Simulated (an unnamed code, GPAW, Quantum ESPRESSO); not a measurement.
# Angle-resolved view of monolayer T-MnCl2

Wanted: the bands by layer, the work function or ionisation potential, and valence spectra of monolayer T-MnCl2.

Calculated with the unnamed code, Quantum ESPRESSO 7.5 and GPAW 26.7.0; DFT, PBEsol, plane-wave PAW, default files, scalar-relativistic, in the first sound run; inputs show where later runs differ.

The database entry behind the starting cell has ideal inner coordinates that were not refined, so it need not match the best structure at ambient conditions.

## Step 1: Starting point

It takes space group R-3m (No. 166, trigonal). The conventional cell has a = 3.686 Å, b = 3.686 Å, c = 17.470 Å, α = 90.00°, β = 90.00°, γ = 120.00°. Mn has 6 Cl at 2.58 Å nearest. Cl has 3 Mn at 2.58 Å nearest. Farther neighbours and most contacts between anions are not listed.

## Step 2: The crystal that the slab is cut from

The crystal itself, as given and without relaxation, is the reference for what the surface changes.

input.yaml

```yaml
crystal:
  lattice:
    - [1.843, 1.0640565461, 5.8233333333]
    - [-1.843, 1.0640565461, 5.8233333333]
    - [0.0, -2.1281130922, 5.8233333333]
  atoms:
    - { symbol: Mn, position: [0.0, 0.0, 0.0], spin: 4.0 }
    - { symbol: Cl, position: [0.75, 0.75, 0.75] }
    - { symbol: Cl, position: [0.25, 0.25, 0.25] }
magnetization:
  spin_polarized: true
kpoints:
  mp_grid: { grid: [8, 8, 8] }
scf:
  occupations: { method: fermi_dirac, width: 0.02 }
  n_extra_bands: 4
hamiltonian:
  xc: pbesol
  pseudopotentials: { kind: paw }
output:
  forces: true
  stress: true
```

On the command line:

```bash
$ dft run input.yaml --threads 4 --pin off --max-ram 12288MiB --backend cpu --events-out ev --progress --plain --runs-dir out
```

Numbers of over 12 decimals in the logs are rounded to 6 here.

The log of the run:

```text
Warning: the band count 19 (scf.n_extra_bands) hosts the net moment |M| = 4.0000 μB (N_el = 29) but caps the reachable moment at 2·n_bands − N_el = 9.0000 μB, below the 21 bands that the automatic rule leaves for it — a moment growing past the seed, or the majority channel's smearing tail, pins there with fewer empty majority states than that count leaves; raise or omit scf.n_extra_bands unless the cap is intended
basis.fft_grid_basis auto: the FFT boxes are laid along the combinations [[1, 0, -1], [0, 1, -1], [0, 0, 1]] of the cell's own vectors, 3.686, 3.686 and 6.200 Å long. The dense box has 25×25×45 points. Along the cell's own vectors, as sized, it would have 45×45×45, 3.24 times as many. Of the 12 symmetry operations that the crystal satisfies within crystal.symmetry.tolerance (time reversal apart; of a slab, those that [...]
scf.n_extra_bands = 4 over 15 filled bands (N_el = 29.0): the run solves 19 bands
Engine: dft, aarch64-unknown-linux-gnu
Pseudopotentials: kind: paw
Pseudopotential: Mn, paw, valence charge 15, recommended cutoff 420 eV (normal), Mn.paw
Pseudopotential: Cl, paw, valence charge 7, recommended cutoff 420 eV (normal), Cl.paw
Functional definition: PBEsol
  exchange = pbesol_x
  correlation = pbesol_c
Crystal: 3 atoms, lattice volume = 68.519 Å³
Basis set: ecut = 420 eV, 1333 PW (Γ), FFT grids on a1−a3, a2−a3, a3, exchange–correlation on 50×50×90 points (8 copies of the dense FFT grid, shifted against one another)
Bands: 19, of which v1, the nominal top of the filled ones, is band 15 counted from 1 (14 counted from 0)
Symmetry: 12 space group operations
Space group: R-3m (ITA 166), of the structure as read, at distance tolerance 4.1e-5 Å
Magnetic group: BNS 166.97 (UNI 1327), of the structure as read, at distance tolerance 4.1e-5 Å
k-points: 65 of 512
Non-local potential: Mn, projectors of the file, l = 0: 3, l = 1: 2, l = 2: 3, l = 3: 1
Non-local potential: Cl, projectors of the file, l = 0: 2, l = 1: 2, l = 2: 2
PAW form: soft (Blöchl's): semilocal exchange-correlation on the pseudo side does not see the compensation charge
PAW frozen core: Mn, regenerated for the run's functional, and the local potential with it (the file was generated under x = pbe(κ = 0.804, μ = 0.219515), c = pbe(β = 0.066725))
PAW frozen core: Cl, regenerated for the run's functional, and the local potential with it (the file was generated under x = pbe(κ = 0.804, μ = 0.219515), c = pbe(β = 0.066725))
PAW one-centre angular grid: Mn, 590 points (default); XC on 64 Gauss nodes
PAW one-centre angular grid: Cl, 110 points (default); XC on 64 Gauss nodes
Initial density: superposition of atomic densities (chi_scale 0.1, normalization cell, long waves kept (reshape's long-wave potential 0.22 eV rms))
Starting moments: Σ|m| = 4 μB on 1 of 3 sites
Initial wavefunctions: pseudopotential atomic-orbital guess
Functional: x = pbesol(κ = 0.804, μ = 0.123457), c = pbesol(β = 0.046)
SCF iter   1: F=—  HF=-5995.903522 eV  |F-HF|=—  |Δ(HF+E_count)|=         —  Δρ=1.02e-1 (↑1.02e-1 ↓8.64e-2)  dr2=3.43e1  dr2_m=1.29e-1  M=4.117 μB ∫|m|=4.117 μB  β_m=0.30  ethr=3.10e-3  ⟨swp⟩=5.6  Hψ=10925  notcnv=0
Mixer restart at iter 1: flushing history
preconditioner: auto → Kerker (q_TF=auto, 2.364 Å⁻¹)  [metal: Δε(μ)=0.002 eV  Ē_g=7.637 eV  σ=0.020 eV  W_gap=0.03  n_scr=16 (ndim 8)  ℏωp=20.6 eV  f_vac=0.043  D(μ)=8.17/eV (n_scr^D=110)]
spin=Collinear: Kerker preconditioning applied to the charge; magnetization (m = ρ↑ − ρ↓) channel mixes plain (no charge-response kernel on spin).
SCF iter   2: F=—  HF=-5994.373792 eV  |F-HF|=—  |Δ(HF+E_count)|=    1.53e0  Δρ=5.29e-2 (↑5.29e-2 ↓2.47e-2)  dr2=4.73e0  dr2_m=6.75e-1  M=5.000 μB ∫|m|=5.000 μB  β_m=0.35  ethr=3.10e-3  ⟨swp⟩=3.0  Hψ=6449  notcnv=0
preconditioner: auto → none  [insulator: Δε(μ)=0.593 eV  Ē_g=8.363 eV  σ=0.020 eV  W_gap=1.00  n_scr=16 (ndim 8)  ℏωp=20.6 eV  f_vac=0.033  D(μ)=0.00/eV (n_scr^D=0)  ε∞_Penn≈7.0]
SCF iter   3: F=—  HF=-5993.315612 eV  |F-HF|=—  |Δ(HF+E_count)|=    1.06e0  Δρ=2.11e-2 (↑2.06e-2 ↓2.11e-2)  dr2=1.39e-1  dr2_m=2.28e-1  M=5.000 μB ∫|m|=5.000 μB  β_m=0.44  ethr=3.10e-3  ⟨swp⟩=3.0  Hψ=5073  notcnv=0  defer=111
SCF iter   4: F=—  HF=-5993.117191 eV  |F-HF|=—  |Δ(HF+E_count)|=         —  Δρ=1.17e-2 (↑7.16e-3 ↓1.17e-2)  dr2=2.45e-2  dr2_m=4.77e-2  M=5.000 μB ∫|m|=5.000 μB  β_m=0.44  ethr=4.80e-4  ⟨swp⟩=2.5  Hψ=4817  notcnv=0  defer=123
Mixer restart at iter 4: flushing history
SCF iter   5: F=—  HF=-5993.183727 eV  |F-HF|=—  |Δ(HF+E_count)|=   6.65e-2  Δρ=7.53e-3 (↑5.42e-3 ↓7.53e-3)  dr2=7.00e-3  dr2_m=2.47e-2  M=5.000 μB ∫|m|=5.000 μB  β_m=0.70  ethr=8.45e-5  ⟨swp⟩=2.3  Hψ=4734  notcnv=0  defer=123
SCF iter   6: F=—  HF=-5993.257029 eV  |F-HF|=—  |Δ(HF+E_count)|=   7.33e-2  Δρ=2.58e-3 (↑2.58e-3 ↓2.44e-3)  dr2=1.89e-2  dr2_m=2.37e-3  M=5.000 μB ∫|m|=5.000 μB  β_m=0.66  ethr=2.41e-5  ⟨swp⟩=3.2  Hψ=6029  notcnv=0  defer=123
SCF iter   7: F=—  HF=-5993.253678 eV  |F-HF|=—  |Δ(HF+E_count)|=   3.35e-3  Δρ=1.10e-3 (↑1.10e-3 ↓1.03e-3)  dr2=3.65e-3  dr2_m=6.58e-5  M=5.000 μB ∫|m|=5.000 μB  β_m=0.59  ethr=2.41e-5  ⟨swp⟩=3.3  Hψ=5332  notcnv=0  defer=125
SCF iter   8: F=—  HF=-5993.252842 eV  |F-HF|=—  |Δ(HF+E_count)|=   8.36e-4  Δρ=6.17e-4 (↑6.17e-4 ↓1.76e-4)  dr2=2.69e-4  dr2_m=3.67e-5  M=5.000 μB ∫|m|=5.000 μB  β_m=0.52  ethr=1.26e-5  ⟨swp⟩=2.4  Hψ=4702  notcnv=0  defer=125
SCF iter   9: F=—  HF=-5993.252793 eV  |F-HF|=—  |Δ(HF+E_count)|=   4.93e-5  Δρ=1.89e-4 (↑1.89e-4 ↓6.45e-5)  dr2=2.57e-5  dr2_m=4.91e-6  M=5.000 μB ∫|m|=5.000 μB  β_m=0.63  ethr=9.29e-7  ⟨swp⟩=2.0  Hψ=4334  notcnv=0  defer=125
SCF iter  10: F=—  HF=-5993.252803 eV  |F-HF|=—  |Δ(HF+E_count)|=   9.99e-6  Δρ=5.18e-5 (↑5.18e-5 ↓2.15e-5)  dr2=2.82e-6  dr2_m=3.37e-7  M=5.000 μB ∫|m|=5.000 μB  β_m=0.70  ethr=8.85e-8  ⟨swp⟩=2.2  Hψ=3919  notcnv=0  defer=125
SCF iter  11: F=—  HF=-5993.252804 eV  |F-HF|=—  |Δ(HF+E_count)|=   1.81e-6  Δρ=4.56e-6 (↑4.03e-6 ↓4.56e-6)  dr2=6.96e-9  dr2_m=9.25e-9  M=5.000 μB ∫|m|=5.000 μB  β_m=0.78  ethr=9.73e-9  ⟨swp⟩=2.2  Hψ=3695  notcnv=0  defer=125
SCF iter  12: F=-5993.252804 eV  HF=-5993.252804 eV  |F-HF|=5.91e-10  |Δ(HF+E_count)|=   3.28e-9  Δρ=1.03e-6 (↑9.62e-7 ↓1.03e-6)  dr2=1.28e-9  dr2_m=3.49e-10  M=5.000 μB ∫|m|=5.000 μB  ethr=2.40e-11  ⟨swp⟩=1.6  Hψ=7839  notcnv=0
SCF 1 converged in 12 iterations: F = -5993.252804 eV  dr2 = 1.28e-9
  greatest PAW one-centre occupation: 1.004 electrons in one spin orbital (limit 2), on the Mn atom at site 0 (counted from 0), in its partial waves of l = 1
SCF converged after 12 iterations
Magnetization: 5.0000 μB (17.0000 up, 12.0000 down)
Absolute magnetization: 5.0000 μB (∫|ρ↑−ρ↓|, with the PAW one-centre terms)
Spin contamination: 0.0064 ħ² per cell (⟨S²⟩ above its minimum at these occupations)
Per-site moments (μB) at R_I (Å): [(4.400768, 1.063604), (0.111665, 1.063604), (0.111665, 1.063604)]
Free energy (F): -5993.252804 eV
Harris-Foulkes:  -5993.252804 eV  (|F-HF|=5.91e-10)
Internal energy: -5993.252804 eV  (E = F + TS)
E sigma→0 (E₀):  -5993.252804 eV
Fermi energy:    5.533925 eV
--- Per-component energies (eV) ---
  E_band       = -406.844367
  E_kinetic    = 617.814252
  E_local      = -3514.644853  (includes V_loc(G=0)·N_el)
  E_nonlocal   = 313.611741
  E_hartree    = 1431.058255
  E_xc         = -319.913410
  E_vxc        = -381.320053  (∫ρ·V_xc dr)
  E_paw        = -2562.007566  (= ΣΔE_a)
  E_vpaw       = -304.424540  (= ΣTr[D̂ρ^β])
  E_aug_tail   = 0.000176  (compensation charges beyond the density's cutoff)
  E_ewald      = -1959.497915
  E_core_change = 0.326515  (= ΣΔE_core)
  E_smearing   = -0.000000  (= −TS)
  E_closure    = -0.000000  (closes the sum)
  Σ components = -5993.252804   (vs F -5993.252804, Δ=0.00e0)
--- Forces (eV/Å), atoms counted from 1 ---
  atom   1  Mn     0.00000000     0.00000000     0.00000000
  atom   2  Cl     0.00000000    -0.00000000    -0.70487176
  atom   3  Cl     0.00000000     0.00000000     0.70487176
  max |Σ_I F_I| component: 2.22e-16 eV/Å
--- Stress (GPa, compression-positive) ---
       -3.233725       0.000000       0.000000
        0.000000      -3.233725      -0.000000
        0.000000      -0.000000      -3.536988
  P = ⅓ Tr σ = -3.3348 GPa (-33.348 kbar)
```

It took 3.7 s on 4 threads of Arm Neoverse V1, shared host; peak memory 0.45 GiB.

Reading the cycles: dr2 is the Hartree energy of the density residual (eV), the measure of convergence; HF is the Harris–Foulkes estimate of the energy, which meets the free energy F at convergence.

Numbers from this step:

```
free energy            : -5993.2528 eV
Fermi energy           : 5.534 eV
gap by band count      : 1.618 eV
magnetization          : 5 μB
absolute magnetization : 5.000 μB
site moments           : 4.401, 0.1117, 0.1117 μB
symmetry operations    : 12
pressure               : -3.335 GPa
```

This run is spin-polarised, with a net moment of 5.00 μB a cell.

## Step 3: Relaxing the atoms

System of this step: MnCl2. The cell holds 3 atoms: 2 Cl and 1 Mn. Cell: a = 3.686 Å, b = 3.686 Å, c = 17.912 Å, α = 90.0°, β = 90.0°, γ = 120.0°. It derives from MnCl2. How the cell was made: sheets cut from a layered crystal; 1 sheet. Regions: L1, 1 atom (1 Cl); L2, 1 atom (1 Mn); L3, 1 atom (1 Cl). Vacuum lies along c.

Levels and vacuum steps follow bond lengths, so the atoms are relaxed first. A dispersion term is on.

input.yaml

```yaml
crystal:
  lattice:
    - [3.686, 0.0, 0.0]
    - [-1.843, 3.192169638, 0.0]
    - [0.0, 0.0, 17.9116666667]
  atoms:
    - { symbol: Cl, position: [0.333333333, 0.666666667, 0.581278496] }
    - { symbol: Mn, position: [0.666666667, 0.333333333, 0.5], spin: 4.0 }
    - { symbol: Cl, position: [0.0, 0.0, 0.418721504] }
magnetization:
  spin_polarized: true
kpoints:
  mp_grid: { grid: [6, 6, 1] }
scf:
  occupations: { method: fermi_dirac, width: 0.02 }
  n_extra_bands: 8
hamiltonian:
  xc: pbesol
  pseudopotentials: { kind: paw }
  dispersion: d3bj
output:
  forces: true
  write_potential: true
  volumetric_format: []
relax:
  f_tol: 0.03
  max_steps: 45
  cell: { fix: [c, alpha, beta] }
```

The log of the run:

```text
[...]
Crystal: 3 atoms, lattice volume = 210.755 Å³
Basis set: ecut = 420 eV, 4115 PW (Γ), exchange–correlation on 50×50×240 points (8 copies of the dense FFT grid, shifted against one another)
Bands: 23, of which v1, the nominal top of the filled ones, is band 15 counted from 1 (14 counted from 0)
Symmetry: 12 space group operations
[...]
k-points: 7 of 36
[...]
Starting moments: Σ|m| = 4 μB on 1 of 3 sites
[...]
iter 1 solved again at ethr=1.83e-3 eV; its pass at ethr=3.10e-3 eV (dr2=5.31e-1 eV) is discarded
[...]
SCF iter  10: F=-5993.656525 eV  HF=-5993.656525 eV  |F-HF|=4.29e-9  |Δ(HF+E_count)|=  2.49e-10  Δρ=6.36e-7 (↑6.36e-7 ↓5.27e-7)  dr2=5.01e-9  dr2_m=1.25e-10  M=5.000 μB ∫|m|=5.000 μB  ethr=2.92e-11  ⟨swp⟩=5.9  Hψ=1721  notcnv=0
SCF 1 converged in 10 iterations: F = -5993.656525 eV  dr2 = 5.01e-9
[...]
relax step   1: F+E_penalty+E_count = -5993.65652466 eV  Δ(F+E_penalty+E_count) = +0.000e0 eV  max|allowed force component| = 6.434e-1 eV/Å  Δτ_max = 0.0000 Å  P = -1.427 GPa  Ω = 210.755 Å³  fix = [c, alpha, beta]  reactions: c -1.428 GPa  (10 SCF iters, dr2 threshold 1.00e-7 eV, accepted)
Crystal: 3 atoms, lattice volume = 207.286 Å³
Basis set: ecut = 420 eV, 3935 PW (Γ), exchange–correlation on 50×50×240 points (8 copies of the dense FFT grid, shifted against one another)
[...]
Starting moments: Σ|m| = 4 μB on 1 of 3 sites; this step starts from the density that it was given
[...]
SCF iter   7: F=-5993.735799 eV  HF=-5993.735799 eV  |F-HF|=3.00e-9  |Δ(HF+E_count)|=   3.14e-7  Δρ=3.79e-6 (↑3.79e-6 ↓3.67e-6)  dr2=3.47e-8  dr2_m=1.62e-8  M=5.000 μB ∫|m|=5.000 μB  ethr=1.03e-9  ⟨swp⟩=7.9  Hψ=2030  notcnv=0
SCF 2 converged in 7 iterations: F = -5993.735799 eV  dr2 = 3.47e-8
relax step   2: F+E_penalty+E_count = -5993.73579917 eV  Δ(F+E_penalty+E_count) = -7.927e-2 eV  max|allowed force component| = 1.523e-1 eV/Å  Δτ_max = 0.1152 Å  P = -0.056 GPa  Ω = 207.286 Å³  energy of the carried Pulay correction = +1.195e-4 eV  fix = [c, alpha, beta]  reactions: c +0.311 GPa  (7 SCF iters, dr2 threshold 3.00e-7 eV, accepted)
Crystal: 3 atoms, lattice volume = 203.849 Å³
Basis set: ecut = 420 eV, 3923 PW (Γ), exchange–correlation on 50×50×240 points (8 copies of the dense FFT grid, shifted against one another)
[...]
SCF iter   7: F=-5993.746695 eV  HF=-5993.746695 eV  |F-HF|=9.06e-10  |Δ(HF+E_count)|=   6.42e-8  Δρ=1.12e-6 (↑1.12e-6 ↓1.09e-6)  dr2=2.79e-9  dr2_m=1.53e-9  M=5.000 μB ∫|m|=5.000 μB  ethr=3.75e-11  ⟨swp⟩=6.2  Hψ=1903  notcnv=0
SCF 3 converged in 7 iterations: F = -5993.746695 eV  dr2 = 2.79e-9
relax step   3: F+E_penalty+E_count = -5993.74669482 eV  Δ(F+E_penalty+E_count) = -1.090e-2 eV  max|allowed force component| = 1.310e-2 eV/Å  Δτ_max = 0.0350 Å  P = -0.140 GPa  Ω = 203.849 Å³  energy of the carried Pulay correction = +2.398e-4 eV  fix = [c, alpha, beta]  reactions: c +0.024 GPa  (7 SCF iters, dr2 threshold 3.00e-7 eV, accepted)
[...]
relax step   4: F+E_penalty+E_count = -5993.74964797 eV  Δ(F+E_penalty+E_count) = -2.953e-3 eV  max|allowed force component| = 5.114e-3 eV/Å  Δτ_max = 0.0186 Å  P = -0.007 GPa  Ω = 200.095 Å³  energy of the carried Pulay correction = +3.736e-4 eV  fix = [c, alpha, beta]  reactions: c -0.016 GPa  (7 SCF iters, dr2 threshold 1.23e-7 eV, accepted)
[...]
SCF iter   1: F=—  HF=-5993.749196 eV  |F-HF|=—  |Δ(HF+E_count)|=         —  Δρ=2.43e-5 (↑1.38e-5 ↓2.43e-5)  dr2=7.33e-7  dr2_m=3.10e-7  M=5.000 μB ∫|m|=5.000 μB  β_m=0.65  ethr=2.43e-6  ⟨swp⟩=3.8  Hψ=2766  notcnv=0
eigensolver tolerance schedule: the retry pair's looser diagonalisation over-reported the residual by 959.49 of it (diagonalisation noise at 3.04 of the residual, at the tolerance the schedule requests for it); recorded, not acted on — ethr = c·dr2/N_el stays at c = 1.0e-1
[...]
SCF iter   2: F=—  HF=-5993.749234 eV  |F-HF|=—  |Δ(HF+E_count)|=   3.84e-5  Δρ=9.32e-6 (↑4.43e-6 ↓9.32e-6)  dr2=1.76e-7  dr2_m=4.36e-8  M=5.000 μB ∫|m|=5.000 μB  β_m=0.54  ethr=2.53e-9  ⟨swp⟩=3.1  Hψ=618  notcnv=0
[...]
SCF iter   9: F=-5993.749235 eV  HF=-5993.749235 eV  |F-HF|=7.28e-12  |Δ(HF+E_count)|=  1.18e-11  Δρ=6.30e-9 (↑3.26e-9 ↓6.30e-9)  dr2=2.28e-14  dr2_m=3.39e-14  M=5.000 μB ∫|m|=5.000 μB  ethr=1.00e-12  ⟨swp⟩=5.3  Hψ=1326  notcnv=0
SCF 5 converged in 9 iterations: F = -5993.749235 eV  dr2 = 2.28e-14
relax step   5: F+E_penalty+E_count = -5993.74923496 eV  Δ(F+E_penalty+E_count) = +4.130e-4 eV  max|allowed force component| = 5.065e-3 eV/Å  Δτ_max = 0.0000 Å  P = -0.006 GPa  Ω = 200.095 Å³  fix = [c, alpha, beta]  reactions: c -0.015 GPa  stress off target by 2.02e-3 GPa on what of the cell is left free  SCF on the basis re-selected at this cell (its energy is not comparable with the rows above)  (9 SCF iters)
basis re-selected at this cell: Δ(F+E_penalty+E_count) = +4.130e-4 eV, ΔP = +0.001 GPa vs the last step (what re-selecting the basis moved, of the pressure what is left beyond the Pulay correction that the steps carried, after the strain that the cell walked since its last selection, with what the two solves' SCF thresholds leave and, on support functions, any second-order correction that the steps lacked; it is no m [...]
SCF converged after 9 iterations
Magnetization: 5.0000 μB (17.0000 up, 12.0000 down)
Absolute magnetization: 5.0000 μB (∫|ρ↑−ρ↓|, with the PAW one-centre terms)
[...]
Per-site moments (μB) at R_I (Å): [(0.127125, 1.030742), (4.316944, 1.030742), (0.127125, 1.030742)]
Free energy (F): -5993.749235 eV
[...]
Internal energy: -5993.749235 eV  (E = F + TS)
E sigma→0 (E₀):  -5993.749235 eV
Fermi energy:    -1.572204 eV
[...]
--- Forces (eV/Å), atoms counted from 1 ---
  atom   1  Cl    -0.00000000     0.00000000    -0.00506506
  atom   2  Mn    -0.00000000     0.00000000     0.00000000
  atom   3  Cl     0.00000000    -0.00000000     0.00506506
  max |Σ_I F_I| component: 3.37e-29 eV/Å
--- Stress (GPa, compression-positive) ---
       -0.002025       0.000000       0.000000
        0.000000      -0.002025       0.000000
        0.000000       0.000000      -0.015406
  P = ⅓ Tr σ = -0.0065 GPa (-0.065 kbar)
--- Band table (eV; the first three rows and the last of 14) ---
  k-point 0 ↑: bands = [... 11 lower, -4.5555, -4.4829, -4.4829, -4.0289, -2.2822, -2.2822, 1.4236, 2.6465, ... 4 higher]
  k-point 1 ↑: bands = [... 11 lower, -4.8205, -4.3649, -4.0338, -3.7946, -2.7091, -2.3823, 2.2699, 3.5238, ... 4 higher]
  k-point 2 ↑: bands = [... 11 lower, -5.2742, -4.4336, -4.0253, -3.8488, -2.6388, -2.4072, 2.8184, 3.4939, ... 4 higher]
  k-point 6 ↓: bands = [... 11 lower, -5.3275, -0.1294, 0.0565, 0.0565, 0.8526, 0.8526, 4.5876, 5.6942, ... 4 higher]
--- Relaxed structure (4 steps of the walk, 4 accepted, 1 SCFs on fresh bases) ---
  F+E_penalty+E_count = -5993.74923496 eV   max|allowed force component| = 5.065e-3 eV/Å   (the final SCF, on the basis selected at the relaxed cell)
  cell:  # Å, volume = 200.0946 Å³
    - [3.591570, 0.0, 0]
    - [-1.795785, 3.110391, 0]
    - [0, 0, 17.9116666667]
  atoms:
    - { symbol: Cl, position: [0.333333, 0.666667, 0.577843] }
    - { symbol: Mn, position: [0.666667, 0.333333, 0.5] }
    - { symbol: Cl, position: [1.8535669924770906e-18, 0, 0.422157] }
```

Wall time 6.8 s (4 threads); peak memory 0.51 GiB; 25 s of CPU time.

The steps of the relaxation:

| step | energy less that of the first step (eV) | largest force component (eV/Å) | pressure (GPa) | volume (Å³) |
| --- | --- | --- | --- | --- |
| 1 | 0.0000 | 0.6434 | -1.43 | 210.75 |
| 2 | -0.0793 | 0.1523 | -0.06 | 207.29 |
| 3 | -0.0902 | 0.0131 | -0.14 | 203.85 |
| 4 | -0.0931 | 0.0051 | -0.01 | 200.09 |
| 5* | -0.0927 | 0.0051 | -0.01 | 200.09 |

Relaxation steps marked * repeat the geometry before them on a plane-wave basis chosen anew for their cell, so energy and pressure can jump there.

The run keeps the 12 symmetry operations that it works with, so distortions that break them were not tested.

| cell as run | before | after | change |
| --- | --- | --- | --- |
| a (Å) | 3.686 | 3.592 | -2.6 % |
| b (Å) | 3.686 | 3.592 | -2.6 % |

The atoms that moved most (Å, along periodic axes as changes of fractional coordinates times the final cell, across vacuum about the mean position):

| atom | dx | dy | dz | length |
| --- | --- | --- | --- | --- |
| Cl1 | 0.000 | 0.000 | -0.062 | 0.062 |
| Cl3 | 0.000 | 0.000 | 0.062 | 0.062 |

Final coordinates:

```cif
data_structure
_symmetry_space_group_name_H-M 'P 1'
_symmetry_Int_Tables_number 1
_cell_length_a 3.5916
_cell_length_b 3.5916
_cell_length_c 17.9117
_cell_angle_alpha 90.000
_cell_angle_beta 90.000
_cell_angle_gamma 120.000
_cell_volume 200.09
loop_
_atom_site_label
_atom_site_type_symbol
_atom_site_fract_x
_atom_site_fract_y
_atom_site_fract_z
_atom_site_occupancy
Cl1 Cl 0.33333 0.66667 0.57784 1
Mn2 Mn 0.66667 0.33333 0.50000 1
Cl3 Cl 0.00000 0.00000 0.42216 1
```

Numbers from this step:

```yaml
free_energy: -5993.7492 eV
fermi_energy: -1.572 eV
site_moments: 0.1271, 4.317, 0.1271 μB
pressure: -0.006485 GPa
gap_on_the_k_mesh: 1.427 eV
ionisation_potential_upper_face: 6.066 eV
upper_vacuum_level_less_the_lowest_empty_level_kohn_sham_affinity: 4.639 eV
ionisation_potential_lower_face: 6.066 eV
```

The relaxation ends with a largest force component of 0.0051 eV/Å.

(Part 1 of 8 ends here.)

[Logs are printed without paths, hosts, clocks, repeated set-up lines and the standing remarks that a program may print on its own settings, such as how far it seeks lower states.]

[Hosts, paths, dates, database ids (printed as entryN), source tags and the programs' standing remarks are cut or masked in the printed files.]

[Maps of the electrostatic potential energy from the unnamed code leave out the sawtooth potential of an applied field or a dipole correction, so their vacuum need not be flat; work functions include it.]
